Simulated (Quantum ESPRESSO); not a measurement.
## PbSe (Clausthalite): functionals and potentials for phonons

Aim: how far do the phonons of PbSe (Clausthalite) hang on the functional and the potentials?

Program: Quantum ESPRESSO 7.5. Level of theory: DFT LDA, scalar-relativistic, plane waves, GBRV ultrasoft pseudopotentials. Results are calculated unless marked as measured.

## 1. The structure

The structure is cubic, space group Fm-3m (No. 225). Conventional cell: a = 6.121 Å, b = 6.121 Å, c = 6.121 Å, α = 90.00°, β = 90.00°, γ = 90.00°. Nearest to Pb lie 6 Se at 3.06 Å. Nearest to Se lie 6 Pb at 3.06 Å. Farther neighbours and most contacts between anions are not listed.

## 2. A probe with smearing

Before anything dear is run, a loose run with smearing shows whether this is a metal and how far the cell is from rest.

File probe.in:

```
&CONTROL
  calculation = 'scf'
  prefix      = 'x'
  outdir      = './tmp'
  pseudo_dir  = './pseudo'
  tprnfor     = .true.
  tstress     = .true.
  verbosity   = 'high'
/
&SYSTEM
  ibrav       = 0
  nat         = 2
  ntyp        = 2
  ecutwfc     = 40.0
  ecutrho     = 240.0
  occupations = 'smearing'
  smearing    = 'gaussian'
  degauss     = 0.01
/
&ELECTRONS
  conv_thr         = 1.0d-07
  mixing_beta      = 0.7
  electron_maxstep = 100
/
ATOMIC_SPECIES
 Pb    207.2000  Pb.upf
 Se     78.9710  Se.upf
CELL_PARAMETERS angstrom
     0.000000000    3.060650000    3.060650000
     3.060650000    0.000000000    3.060650000
     3.060650000    3.060650000    0.000000000
ATOMIC_POSITIONS crystal
 Pb     0.000000000   0.000000000   0.000000000
 Se     0.500000000   0.500000000   0.500000000
K_POINTS automatic
 6 6 6 0 0 0
```

Command:

```
$ OMP_NUM_THREADS=1 mpirun -n 4 pw.x -nk 4 -in probe.in > probe.out
```

The log of the run:

```text
[banners, grids, parts of the stress and lines that vanish by symmetry left out]
Program PWSCF v.7.5
     Message from routine setup:
     using ibrav=0 with symmetry is DISCOURAGED, use correct ibrav instead
[...]
kinetic-energy cutoff     =      40.0000  Ry
     charge density cutoff     =     240.0000  Ry
     scf convergence threshold =      1.0E-07
[...]
Exchange-correlation= SLA  PZ   NOGX NOGC
                           (   1   1   0   0   0   0   0)
[...]
48 Sym. Ops., with inversion, found
[...]
(     0          1          0      )
                  (     0          0          1      )
[...]
( -0.0000000  1.0000000  0.0000000 )
                  ( -0.0000000  0.0000000  1.0000000 )
[...]
(     1          0         -1      )
                  (     0          0         -1      )
[...]
(  0.0000000 -1.0000000 -0.0000000 )
[...]
(    -1          1          0      )
                  (     0          1         -1      )
[...]
( -1.0000000  0.0000000 -0.0000000 )
                  ( -0.0000000  1.0000000 -0.0000000 )
[...]
number of k points=    16  Gaussian smearing, width (Ry)=  0.0100
[...]
End of self-consistent calculation
[...]
the Fermi energy is     7.9064 ev
!    total energy              =    -207.29383130 Ry
[...]
convergence has been achieved in   7 iterations
[...]
atom    1 type  1   force =    -0.00000000   -0.00000000    0.00000000
     atom    2 type  2   force =     0.00000000    0.00000000    0.00000000
[...]
Total force =     0.000000     Total SCF correction =     0.000000
[...]
total   stress  (Ry/bohr**3)                   (kbar)     P=      -23.13
[...]
XML data file, charge density, pseudopotentials, collected wavefunctions

   JOB DONE.
```

Elapsed: 7.2 s, on 4 MPI ranks of Intel Xeon at 2.70GHz, shared host; 26 s of CPU time.

Read from the output:

| Item | Value |
| --- | --- |
| volume per atom | 28.67 Å³ |
| pressure | -2.313 GPa |
| gap on the k-mesh | 0.1883 eV |

A gap of 0.19 eV on this mesh is too small to trust, so smearing is kept; the start stands at -2.3 GPa.

## 3. Relaxation

The relaxation runs at a cutoff a fifth above that of the response, since stress converges more slowly with the basis than frequencies do. Forces and stress are brought to rest with tight thresholds.

File relax.in:

```
&CONTROL
  calculation   = 'vc-relax'
  prefix        = 'x'
  outdir        = './tmp'
  pseudo_dir    = './pseudo'
  tprnfor       = .true.
  tstress       = .true.
  forc_conv_thr = 2.0d-05
  etot_conv_thr = 1.0d-07
  nstep         = 40
/
&SYSTEM
  ibrav       = 0
  nat         = 2
  ntyp        = 2
  ecutwfc     = 48
  ecutrho     = 288.0
  occupations = 'smearing'
  smearing    = 'gaussian'
  degauss     = 0.002
/
&ELECTRONS
  conv_thr         = 1.0d-11
  mixing_beta      = 0.7
  electron_maxstep = 100
/
&IONS
/
&CELL
  press_conv_thr = 0.2
/
ATOMIC_SPECIES
 Pb    207.2000  Pb.upf
 Se     78.9710  Se.upf
CELL_PARAMETERS angstrom
     0.000000000    3.060650000    3.060650000
     3.060650000    0.000000000    3.060650000
     3.060650000    3.060650000    0.000000000
ATOMIC_POSITIONS crystal
 Pb     0.000000000   0.000000000   0.000000000
 Se     0.500000000   0.500000000   0.500000000
K_POINTS automatic
 8 8 8 0 0 0
```

Command:

```
$ OMP_NUM_THREADS=1 mpirun -n 4 pw.x -nk 4 -in relax.in > relax.out
```

The log of the run:

```text
[banners, grids, parts of the stress and lines that vanish by symmetry left out]
[banner, memory and clock lines left out]
Program PWSCF v.7.5

[...]
kinetic-energy cutoff     =      48.0000  Ry
     charge density cutoff     =     288.0000  Ry
     scf convergence threshold =      1.0E-11
[...]
energy convergence thresh.=      1.0E-07
     force convergence thresh. =      2.0E-05
     press convergence thresh. =      2.0E-01
     Exchange-correlation= SLA  PZ   NOGX NOGC
                           (   1   1   0   0   0   0   0)
[...]
48 Sym. Ops., with inversion, found
[...]
number of k points=    29  Gaussian smearing, width (Ry)=  0.0020
[...]
End of self-consistent calculation
[...]
the Fermi energy is     7.9093 ev
!    total energy              =    -207.29388565 Ry
[...]
convergence has been achieved in  11 iterations
[...]
atom    1 type  1   force =     0.00000000    0.00000000    0.00000000
     atom    2 type  2   force =     0.00000000    0.00000000    0.00000000
     Total force =     0.000000     Total SCF correction =     0.000000
[...]
total   stress  (Ry/bohr**3)                   (kbar)     P=      -22.59
[...]
number of bfgs steps    =   0
[...]
CELL_PARAMETERS (angstrom)
[...]
ATOMIC_POSITIONS (crystal)
Pb               0.0000000000        0.0000000000        0.0000000000
Se               0.5000000000        0.5000000000        0.5000000000
[...]
New effective cutoffs (rho, wfc):  290.18   48.37
[...]
End of self-consistent calculation
[...]
the Fermi energy is     8.0796 ev
!    total energy              =    -207.29447944 Ry
[...]
convergence has been achieved in   8 iterations
[...]
atom    1 type  1   force =    -0.00000000    0.00000000    0.00000000
     atom    2 type  2   force =     0.00000000    0.00000000   -0.00000000
     Total force =     0.000000     Total SCF correction =     0.000000
[...]
total   stress  (Ry/bohr**3)                   (kbar)     P=      -16.80
[...]
number of bfgs steps    =   1
[...]
CELL_PARAMETERS (angstrom)
[...]
ATOMIC_POSITIONS (crystal)
Pb               0.0000000000       -0.0000000000       -0.0000000000
Se               0.5000000000        0.5000000000        0.5000000000
[...]
New effective cutoffs (rho, wfc):  293.56   48.93
[...]
End of self-consistent calculation
[...]
the Fermi energy is     8.3406 ev
!    total energy              =    -207.29502748 Ry
[...]
convergence has been achieved in  10 iterations
[...]
atom    1 type  1   force =     0.00000000   -0.00000000    0.00000000
     atom    2 type  2   force =     0.00000000   -0.00000000   -0.00000000
     Total force =     0.000000     Total SCF correction =     0.000000
[...]
total   stress  (Ry/bohr**3)                   (kbar)     P=       -7.50
[...]
number of bfgs steps    =   2
[...]
CELL_PARAMETERS (angstrom)
[...]
ATOMIC_POSITIONS (crystal)
[...]
New effective cutoffs (rho, wfc):  296.28   49.39
[...]
End of self-consistent calculation
[...]
the Fermi energy is     8.5511 ev
!    total energy              =    -207.29514513 Ry
[...]
convergence has been achieved in  10 iterations
[...]
atom    1 type  1   force =     0.00000000    0.00000000    0.00000000
     atom    2 type  2   force =     0.00000000    0.00000000   -0.00000000
     Total force =     0.000000     Total SCF correction =     0.000000
[...]
total   stress  (Ry/bohr**3)                   (kbar)     P=        0.21
[...]
number of bfgs steps    =   3
[...]
CELL_PARAMETERS (angstrom)
[...]
ATOMIC_POSITIONS (crystal)
[...]
New effective cutoffs (rho, wfc):  296.21   49.37
[...]
End of self-consistent calculation
[...]
the Fermi energy is     8.5454 ev
!    total energy              =    -207.29514523 Ry
[...]
convergence has been achieved in   6 iterations
[...]
atom    1 type  1   force =    -0.00000000    0.00000000    0.00000000
     atom    2 type  2   force =     0.00000000   -0.00000000   -0.00000000
     Total force =     0.000000     Total SCF correction =     0.000000
[...]
total   stress  (Ry/bohr**3)                   (kbar)     P=        0.00
[...]
bfgs converged in   5 scf cycles and   4 bfgs steps
[...]
End of BFGS Geometry Optimization
     Final enthalpy           =    -207.2951452319 Ry
     File ./tmp/x.bfgs deleted, as requested
[...]
CELL_PARAMETERS (angstrom)
[...]
ATOMIC_POSITIONS (crystal)
Pb               0.0000000000        0.0000000000       -0.0000000000
Se               0.5000000000        0.5000000000        0.5000000000
[...]
Final scf calculation at the relaxed structure.
[...]
kinetic-energy cutoff     =      48.0000  Ry
     charge density cutoff     =     288.0000  Ry
     scf convergence threshold =      1.0E-13
[...]
press convergence thresh. =      2.0E-01
     Exchange-correlation= SLA  PZ   NOGX NOGC
                           (   1   1   0   0   0   0   0)
[...]
48 Sym. Ops., with inversion, found
[...]
number of k points=    29  Gaussian smearing, width (Ry)=  0.0020
[...]
c_bands:  1 eigenvalues not converged
     c_bands:  1 eigenvalues not converged
[...]
c_bands:  1 eigenvalues not converged
[...]
End of self-consistent calculation
[...]
the Fermi energy is     8.5454 ev
!    total energy              =    -207.29510067 Ry
[...]
convergence has been achieved in  11 iterations
[...]
atom    1 type  1   force =    -0.00000000   -0.00000000    0.00000000
     atom    2 type  2   force =     0.00000000    0.00000000   -0.00000000
     Total force =     0.000000     Total SCF correction =     0.000000
[...]
total   stress  (Ry/bohr**3)                   (kbar)     P=       -0.10
[...]
XML data file, charge density, pseudopotentials, collected wavefunctions
```

Elapsed: 58 s, on 4 MPI ranks; 3.9 min of CPU time.

The steps of the relaxation:

```
step  energy less that of the first step (eV)  largest force (eV/Å)  pressure (GPa)  volume (Å³)
   1                                   0.0000                0.0000           -2.26        57.34
   2                                  -0.0081                0.0000           -1.68        56.68
   3                                  -0.0155                0.0000           -0.75        55.71
   4                                  -0.0171                0.0000            0.02        54.94
   5                                  -0.0171                0.0000            0.00        54.96
   6                                  -0.0165                0.0000           -0.01        54.96
```

| conventional cell, symmetrised | before | after | change |
| --- | --- | --- | --- |
| a (Å) | 6.121 | 6.035 | -1.4 % |
| b (Å) | 6.121 | 6.035 | -1.4 % |
| c (Å) | 6.121 | 6.035 | -1.4 % |
| volume (Å³/atom) | 28.67 | 27.48 | -4.1 % |

Final coordinates:

```xyz
2
Lattice="0.0000 3.0177 3.0177 3.0177 0.0000 3.0177 3.0177 3.0177 0.0000" Properties=species:S:1:pos:R:3 pbc="T T T"
Pb    0.0000    0.0000    0.0000
Se    3.0177    3.0177    3.0177
```

The last row of the table of steps is pw.x's closing run on a basis chosen anew for the final cell, so its energy can jump.

Numbers from this step:

| Quantity | Value |
| --- | --- |
| volume per atom | 27.48 Å³ |
| pressure | -0.01 GPa |
| gap on the k-mesh | 0.04120 eV |

The volume changes by -4.1 % from the cell with which this run began.

## 4. Ground state

Perturbation theory inherits every error of the wavefunctions, so the threshold is set near the limit of the arithmetic. Smearing stays on, as the first look found no gap above 0.3 eV.

File scf.in:

```
&CONTROL
  calculation = 'scf'
  prefix      = 'x'
  outdir      = './tmp'
  pseudo_dir  = './pseudo'
  tprnfor     = .true.
  tstress     = .true.
/
&SYSTEM
  ibrav       = 0
  nat         = 2
  ntyp        = 2
  ecutwfc     = 40.0
  ecutrho     = 240.0
  occupations = 'smearing'
  smearing    = 'gaussian'
  degauss     = 0.002
/
&ELECTRONS
  conv_thr         = 1.0d-12
  mixing_beta      = 0.7
  electron_maxstep = 100
/
ATOMIC_SPECIES
 Pb    207.2000  Pb.upf
 Se     78.9710  Se.upf
CELL_PARAMETERS angstrom
     0.000000000    3.017724824    3.017724824
     3.017724824    0.000000000    3.017724824
     3.017724824    3.017724824    0.000000000
ATOMIC_POSITIONS crystal
 Pb     0.000000000   0.000000000   0.000000000
 Se     0.500000000   0.500000000   0.500000000
K_POINTS automatic
 8 8 8 0 0 0
```

Command:

```
$ OMP_NUM_THREADS=1 mpirun -n 4 pw.x -nk 4 -in scf.in > scf.out
```

The log of the run:

```text
[banners, grids, parts of the stress and lines that vanish by symmetry left out]
[banner, memory and clock lines left out]
Program PWSCF v.7.5

[...]
kinetic-energy cutoff     =      40.0000  Ry
     charge density cutoff     =     240.0000  Ry
     scf convergence threshold =      1.0E-12
[...]
Exchange-correlation= SLA  PZ   NOGX NOGC
                           (   1   1   0   0   0   0   0)
[...]
48 Sym. Ops., with inversion, found
[...]
number of k points=    29  Gaussian smearing, width (Ry)=  0.0020
[...]
End of self-consistent calculation
[...]
the Fermi energy is     8.5454 ev
!    total energy              =    -207.29474439 Ry
[...]
convergence has been achieved in  14 iterations
[...]
atom    1 type  1   force =     0.00000000    0.00000000    0.00000000
     atom    2 type  2   force =     0.00000000    0.00000000    0.00000000
     Total force =     0.000000     Total SCF correction =     0.000000
[...]
total   stress  (Ry/bohr**3)                   (kbar)     P=        0.04
[...]
XML data file, charge density, pseudopotentials, collected wavefunctions
```

Wall time 11 s (4 MPI ranks).

This step gave:

```
pressure          : 0.004 GPa
gap on the k-mesh : 0.04110 eV
```

The cell stands at 0.004 GPa, close enough for phonons.

[end of part 1 of 4]

[Host names and launcher messages were left out of these logs when they were recorded.]

[Logs are printed without paths, hosts, clocks, repeated set-up lines and the standing remarks that a program may print on its own settings, such as how far it seeks lower states.]

[Hosts, paths, dates, database ids (printed as entryN), source tags and the programs' standing remarks are cut or masked in the printed files.]
